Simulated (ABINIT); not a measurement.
PtSe2 (P-3m1), treated twice.

```cif
data_structure
_symmetry_space_group_name_H-M 'P 1'
_symmetry_Int_Tables_number 1
_cell_length_a 3.7173
_cell_length_b 3.7173
_cell_length_c 5.8201
_cell_angle_alpha 90.000
_cell_angle_beta 90.000
_cell_angle_gamma 120.000
_cell_volume 69.65
loop_
_atom_site_label
_atom_site_type_symbol
_atom_site_fract_x
_atom_site_fract_y
_atom_site_fract_z
_atom_site_occupancy
Pt1 Pt 0.00000 0.00000 0.00000 1
Se2 Se 0.66667 0.33333 0.77461 1
Se3 Se 0.33333 0.66667 0.22539 1
```

The cell and positions are those that the Materials Project relaxed with its own functionals (PBE, PBE+U or r2SCAN), kept fixed. Spin-orbit coupling is left out unless a run names it.

The first (ABINIT, G0W0 on PBE, norm-conserving files, 3×3×2 mesh, 215 bands, screening to 163.3 eV, Godby-Needs plasmon pole) moved the gap on the mesh from 0.74 eV to 1.54 eV.

**Question.** What gap does the second give (ABINIT, evGW0 on PBE, norm-conserving files, 3×3×2 mesh, 215 bands, screening to 163.3 eV, Godby-Needs plasmon pole, carried to self-consistency)?

1.61 eV, that is +0.07 eV from the first. Updating the levels in G widens the gap a little.

A denser mesh or path gives a starting gap of 0.60 eV: the GW mesh misses a band edge, so its gaps are not the fundamental one.

The 3×3×2 mesh is coarse for this cell, which bears on the long-range parts of exchange and screening.

Measured cost of this study's runs, whether or not they are used above (ABINIT, PBE, PtSe2, 3 atoms, cutoff 48 Ha), on shared hosts:

| run | k-mesh | bands | screening cutoff | frequencies | hardware | runs | wall time |
| --- | --- | --- | --- | --- | --- | --- | --- |
| SCF | 6×6×4 | – | – | – | 8 MPI ranks of AMD EPYC 9R45 (Zen 5) | 1 | 31 s |
| states at fixed density | 3×3×2 | 235 | – | – | 6 MPI ranks of AMD EPYC 9R45 (Zen 5) | 1 | 76 s |
| screening | 3×3×2 | 215 | 6 Ha | plasmon pole | 8 MPI ranks of AMD EPYC 9R45 (Zen 5) | 1 | 26 s |
| G0W0 self-energy | 3×3×2 | 215 | 6 Ha | plasmon pole | 8 MPI ranks of AMD EPYC 9R45 (Zen 5) | 1 | 13 s |
| evGW0 self-energy, one cycle | 3×3×2 | 215 | 6 Ha | plasmon pole | 8 MPI ranks of AMD EPYC 9R45 (Zen 5) | 4 | 61 to 72 s each |

Each time is that of one step. Some steps read the files of earlier runs, which need not all be listed here.

[Paths, hosts, dates, memory and timing lines, banners, echoed tables and standing remarks are left out of the program output.]

[Logs are printed without paths, hosts, clocks, repeated set-up lines and the standing remarks that a program may print on its own settings, such as how far it seeks lower states.]

[Runs of the session that timed out or met a known fault of the program may be left out.]

[Hosts, paths, dates, database ids (printed as entryN), source tags and the programs' standing remarks are cut or masked in the printed files.]

[G0W0 gaps are taken among the corrected bands and points alone; a level outside them can change the order at an edge.]

[Where the unnamed code stands beside ABINIT at settings called matched, ABINIT's density can come from a denser mesh and the files from another edition; pairs whose starting gaps differed by over 0.03 eV were left out, so agreement reads better than it is.]
